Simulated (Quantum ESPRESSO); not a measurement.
# BP (F-43m): potentials for phonons, part 3 of 3

Wanted: the same phonon run on BP (F-43m) at several levels.

Quantum ESPRESSO 7.5; DFT LDA, scalar-relativistic, plane waves, PseudoDojo norm-conserving pseudopotentials.

So far. Step 6 (Zone-centre analysis): The rule moves no optical mode by more than 0.1 cm⁻¹. Step 7 (Modes along a direction of q (1 0 0)): The field moves one mode, from 822 to 829 cm⁻¹; the others stay.

## Step 9: Ground state, LDA, GBRV ultrasoft

Level of this step: DFT LDA, scalar-relativistic, plane waves, GBRV ultrasoft pseudopotentials (Quantum ESPRESSO).

scf.in reads:

```
 &control
    calculation='scf',
    prefix='x',
    outdir='./tmp',
    pseudo_dir='./pseudo',
    tprnfor=.true.,
    tstress=.true.,
 /
 &system
    ibrav=0,
    nat=2,
    ntyp=2,
    ecutwfc=40.0,
    ecutrho=240.0,
    occupations='fixed',
    nbnd=6,
 /
 &electrons
    conv_thr=1.0d-12,
    mixing_beta=0.7,
    electron_maxstep=100,
 /
ATOMIC_SPECIES
 B      10.8100  B.upf
 P      30.9738  P.upf
CELL_PARAMETERS angstrom
     0.000000000    2.246577533    2.246577533
     2.246577533    0.000000000    2.246577533
     2.246577533    2.246577533    0.000000000
ATOMIC_POSITIONS crystal
 B      0.000000000   0.000000000   0.000000000
 P      0.250000000   0.250000000   0.250000000
K_POINTS automatic
 8 8 8 0 0 0
```

Launch:

```bash
$ OMP_NUM_THREADS=1 mpirun -n 4 pw.x -nk 4 -in scf.in > scf.out
```

Output:

```text
[banners, grids, parts of the stress and lines that vanish by symmetry left out]
[banner, memory and clock lines left out]
Program PWSCF v.7.5

[...]
kinetic-energy cutoff     =      40.0000  Ry
     charge density cutoff     =     240.0000  Ry
     scf convergence threshold =      1.0E-12
[...]
Exchange-correlation=  SLA  PZ   NOGX NOGC
                           (   1   1   0   0   0   0   0)
[...]
24 Sym. Ops. (no inversion) found
[...]
number of k points=    29
[...]
End of self-consistent calculation
[...]
highest occupied, lowest unoccupied level (ev):     9.4213   10.6048
!    total energy              =     -22.01025149 Ry
[...]
convergence has been achieved in  15 iterations
[...]
atom    1 type  1   force =     0.00000000    0.00000000    0.00000000
     atom    2 type  2   force =     0.00000000    0.00000000    0.00000000
     Total force =     0.000000     Total SCF correction =     0.000000
[...]
total   stress  (Ry/bohr**3)                   (kbar)     P=        0.19
[...]
XML data file, charge density, pseudopotentials, collected wavefunctions
```

The job ended after 2.3 s (4 MPI ranks of Intel Xeon 6975P-C (Granite Rapids), shared host).

This step gave:

```yaml
pressure: 0.019 GPa
gap_on_the_k_mesh: 1.183 eV
```

## Step 10: Zone-centre response, LDA, GBRV ultrasoft

It starts from a fresh copy of the ground state of step 9.

ph.in reads:

```
phonons
 &inputph
    prefix='x',
    outdir='./tmp',
    fildyn='g.dyn',
    tr2_ph=1.0d-18,
    epsil=.true.,
 /
0.000000000000 0.000000000000 0.000000000000
```

Launch:

```bash
$ OMP_NUM_THREADS=1 mpirun -n 4 ph.x -nk 4 -in ph.in > ph.out
```

Output:

```text
[banners, grids, parts of the stress and lines that vanish by symmetry left out]
[banner, memory and clock lines left out]
Program PHONON v.7.5

[...]
Exchange-correlation= PZ
                           (   1   1   0   0   0   0   0)
[...]
kinetic-energy cut-off    =      40.0000  Ry
     charge density cut-off    =     240.0000  Ry
     convergence threshold     =      1.0E-18
[...]
Exchange-correlation= PZ
                           (   1   1   0   0   0   0   0)
[...]
q = (   0.0000000   0.0000000   0.0000000 )
     25 Sym.Ops. (with q -> -q+G )
     G cutoff =  219.1402  (   9577 G-vectors)     FFT grid: ( 30, 30, 30)
     G cutoff =  146.0935  (   5209 G-vectors)  smooth grid: ( 25, 25, 25)
     number of k points=    29
[...]
Mode symmetry, T_d (-43m)  point group:
[...]
Dielectric constant
[...]
End of electric fields calculation
          Dielectric constant in cartesian axis
[...]
Ey  (       -0.00000       -0.65986       -0.00000 )
      Ez  (       -0.00000       -0.00000       -0.65986 )
           atom    2  P     Mean Z*:        0.58766
      Ex  (        0.58766       -0.00000       -0.00000 )
      Ey  (       -0.00000        0.58766       -0.00000 )
      Ez  (       -0.00000       -0.00000        0.58766 )
          Effective charges Sum: Mean:       -0.07221
[...]
Effective charges (d Force / dE) in cartesian axis with asr applied:
           atom    1  B     Mean Z*:       -0.62376
[...]
atom    2  P     Mean Z*:        0.62376
[...]
q = (    0.000000000   0.000000000   0.000000000 )
[...]
freq (    1) =      -0.156127 [THz] =      -5.207837 [cm-1]
     freq (    2) =      -0.156127 [THz] =      -5.207837 [cm-1]
     freq (    3) =      -0.156127 [THz] =      -5.207837 [cm-1]
     freq (    4) =      24.606069 [THz] =     820.770105 [cm-1]
     freq (    5) =      24.606069 [THz] =     820.770105 [cm-1]
     freq (    6) =      24.606069 [THz] =     820.770105 [cm-1]
[...]
Mode symmetry, T_d (-43m)  point group:
     freq (   1-   3) =         -5.2  [cm-1]   --> T_2  G_15 P_4   I+R
     freq (   4-   6) =        820.8  [cm-1]   --> T_2  G_15 P_4   I+R
```

Elapsed: 8.6 s, on 4 MPI ranks.

Numbers from this step:

- miss of the charge sum rule: 0.07220 e
- largest acoustic frequency at the zone centre before the sum rule: -5.21 cm⁻¹
- highest optical zone-centre mode (no LO-TO term): 820.8 cm⁻¹
- lowest optical zone-centre mode: 820.8 cm⁻¹
- mean high-frequency dielectric constant: 9.520
- largest Born charge in size (third of the trace): 0.6599 e

Born charge (rows field, columns displacement), before the sum rule (e), principal values of the symmetric part by kind of site:

| atom | atoms with these values | low | middle | high | mean |
| --- | --- | --- | --- | --- | --- |
| B1 | 1 | -0.6599 | -0.6599 | -0.6599 | -0.6599 |
| P2 | 1 | 0.5877 | 0.5877 | 0.5877 | 0.5877 |

In full for B1:

```
-0.6599  0.0000  0.0000
 0.0000 -0.6599  0.0000
 0.0000  0.0000 -0.6599
```

The acoustic modes at Γ come out as far as 5.2 cm⁻¹ from zero, where they should vanish, a small numerical error; the Born charges miss their sum rule by 0.072 e, too much: mesh or cutoff is short for the field response.

## Step 11: Zone-centre analysis, LDA, GBRV ultrasoft

dynmat.in reads:

```
 &input
    fildyn='g.dyn',
    asr='simple',
    fileig='dynmat.eig',
    lperm=.true.,
 /
```

Launch:

```bash
$ dynmat.x -in dynmat.in > dynmat.out
```

Output:

```text
[banners, grids, parts of the stress and lines that vanish by symmetry left out]
[banner, memory and clock lines left out]
Program DYNMAT v.7.5

     Reading Dynamical Matrix from file g.dyn
     ...Force constants read
     ...epsilon and Z* read
     A direction for q was not specified:TO-LO splitting will be absent

     Polarizability (A^3 units)
     multiply by 0.260429 for Clausius-Mossotti correction
        15.374342    0.000000   -0.000000
        -0.000000   15.374342    0.000000
[...]
IR activities are in (D/A)^2/amu units

# mode   [cm-1]    [THz]      IR
    1      0.00    0.0000    0.0000
    2      0.00    0.0000    0.0000
    3      0.00    0.0000    0.0000
    4    820.83   24.6078    1.1202
    5    820.83   24.6078    1.1202
    6    820.83   24.6078    1.1202

Electronic dielectric permittivity tensor (relative, adimensional)
[...]
... with zone-center polar mode contributions
[...]
0.000000    9.675829    0.000000
         0.000000    0.000000    9.675829
```

Wall time 0.69 s (1 thread).

This step gave:

| Property | Result |
| --- | --- |
| mean static dielectric constant | 9.676 |

Unit eigenvectors of the mass-weighted matrix after the sum rule; no LO-TO term. Modes at Γ, with each element's share of the kinetic energy:

```
mode  frequency (cm⁻¹)  symmetry  B %  P %
   1               0.0  acoustic   26   74
   2               0.0  acoustic   26   74
   3               0.0  acoustic   26   74
   4             820.8        T2   74   26
   5             820.8        T2   74   26
   6             820.8        T2   74   26
```

With LDA and GBRV ultrasoft the highest optical mode lies at 821 cm⁻¹, -0.2 % from the first level, in a cell 0.5 % larger.

## Step 12: Modes along a direction of q (0 0 1)

dynmat.in reads:

```
 &input
    fildyn='g.dyn',
    asr='simple',
    fileig='dynmat.eig',
    q(1)=0.0,
    q(2)=0.0,
    q(3)=1.0,
 /
```

Launch:

```bash
$ dynmat.x -in dynmat.in > dynmat.out
```

Output:

```text
[banner, memory and clock lines left out]
Program DYNMAT v.7.5

     Reading Dynamical Matrix from file g.dyn
     ...Force constants read
     ...epsilon and Z* read

     Polarizability (A^3 units)
     multiply by 0.260429 for Clausius-Mossotti correction
        15.374342    0.000000   -0.000000
        -0.000000   15.374342    0.000000
        -0.000000    0.000000   15.374342

     IR activities are in (D/A)^2/amu units

# mode   [cm-1]    [THz]      IR
    1      0.00    0.0000    0.0000
    2      0.00    0.0000    0.0000
    3      0.00    0.0000    0.0000
    4    820.83   24.6078    1.1202
    5    820.83   24.6078    1.1202
    6    827.54   24.8091    1.1202
```

Elapsed: 0.69 s, on 1 thread.

This step gave:

* highest mode moved by the LO-TO term: 827.5 cm⁻¹

Zone-centre frequencies as printed; negative means imaginary. Modes:

```
mode  frequency (cm⁻¹)
   1                 0
   2                 0
   3                 0
   4             820.8
   5             820.8
   6             827.5
```

The field moves one mode, from 821 to 828 cm⁻¹; the others stay.

## Step 13: All levels side by side

Simple sum rule. Levels:

| functional | potentials | ecutwfc (Ry) | k mesh | volume (Å³/atom) | pressure (GPa) | gap (eV) | optical mode 1 (cm⁻¹) | optical mode 2 (cm⁻¹) | optical mode 3 (cm⁻¹) | mean ε∞ | CPU time (s) |
| --- | --- | --- | --- | --- | --- | --- | --- | --- | --- | --- | --- |
| LDA | PseudoDojo norm-conserving | 68 | 8x8x8 | 11.29 | -0.03 | 1.195 | 822.1 | 822.1 | 822.1 | 9.461 | 49.7 |
| LDA | GBRV ultrasoft | 40 | 8x8x8 | 11.34 | 0.02 | 1.183 | 820.8 | 820.8 | 820.8 | 9.52 | 41.2 |

## Step 14: Summary of results

```
space group after relaxation                                                            : F-43m
volume per atom                                                                         : 11.3 Å³
gap on the k-mesh                                                                       : 1.20 eV
highest optical zone-centre mode (no LO-TO term)                                        : 822.1 cm⁻¹
highest mode moved by the LO-TO term (probably not converged in the k mesh)             : 829.2 cm⁻¹
mean high-frequency dielectric constant (probably not converged in the k mesh)          : 9.46
largest Born charge in size (third of the trace) (probably not converged in the k mesh) : 0.679 e
mean static dielectric constant (probably not converged in the k mesh)                  : 9.63
imaginary optical modes at the zone centre, first level (no q mesh in this session)     : none
highest listed optical mode, LDA with PseudoDojo NC                                     : 822.1 cm⁻¹
highest listed optical mode, LDA with GBRV ultrasoft                                    : 820.8 cm⁻¹
```

In words: Counted from their means, the levels span 0.5 % in volume and 0.2 % in the highest listed mode, with one functional throughout. Left out of this account: PBE with PseudoDojo NC, since it is gradient-corrected and no frozen-mode check or second program bears its response out. What is said of the levels holds for those shown. At the LDA level the optical modes of BP (F-43m) at the zone centre (no LO-TO term) lie at 822 cm⁻¹. Along the directions run, the highest mode that the macroscopic field moves lies at 829 cm⁻¹. Lattice motion raises the mean dielectric constant from 9.461 to 9.627. The Born charges miss their sum rule by 0.073 e, a sign that the k mesh or the cutoff is short for the field response. ε∞, the Born charges and what follows from them are probably not converged in the k mesh. The Lyddane-Sachs-Teller relation holds: (ωLO/ωTO)² is 1.02 and ε₀/ε∞ is 1.02. These are harmonic frequencies at zero temperature: anharmonic shifts and linewidths and thermal expansion are left out. The relaxation ran at 68 Ry, under the 76 Ry recommended for these files; the stress of so short a basis can leave the cell about one per cent too small. The LDA runs differ in the fit of the correlation energy, Perdew-Zunger in some and Perdew-Wang in others.

Computed beside measured:

| quantity | measured | LDA PseudoDojo norm-conserving, Quantum ESPRESSO | LDA GBRV ultrasoft, Quantum ESPRESSO |
| --- | --- | --- | --- |
| lattice constant a (Å) | 4.5383 | 4.486 (-1.1 %) | 4.493 (-1.0 %) |
| Raman mode, TO at Gamma (T2), ambient … (cm⁻¹) | 794 | 822 (+3.5 %) | 821 (+3.4 %) |

Measured values from arxiv:1906.04101 (2019) and arxiv:1505.05714 (2015).

How well it matches: The lattice constant a is off by -1.1 % at LDA PseudoDojo norm-conserving, Quantum ESPRESSO: fair agreement. The Raman mode is off by +3.5 % at LDA PseudoDojo norm-conserving, Quantum ESPRESSO: fair agreement. The grades are ours: good and fair within 0.7 and 1.5 % for the lattice constant a and 3 and 7 % for the Raman mode. Zero-point motion and thermal expansion (measured at up to 300 K) are not in the computed lattice constants and Raman mode. Limits of convergence are named above.

[Host names and launcher messages were left out of these logs when they were recorded.]

[Logs are printed without paths, hosts, clocks, repeated set-up lines and the standing remarks that a program may print on its own settings, such as how far it seeks lower states.]

[Hosts, paths, dates, database ids (printed as entryN), source tags and the programs' standing remarks are cut or masked in the printed files.]
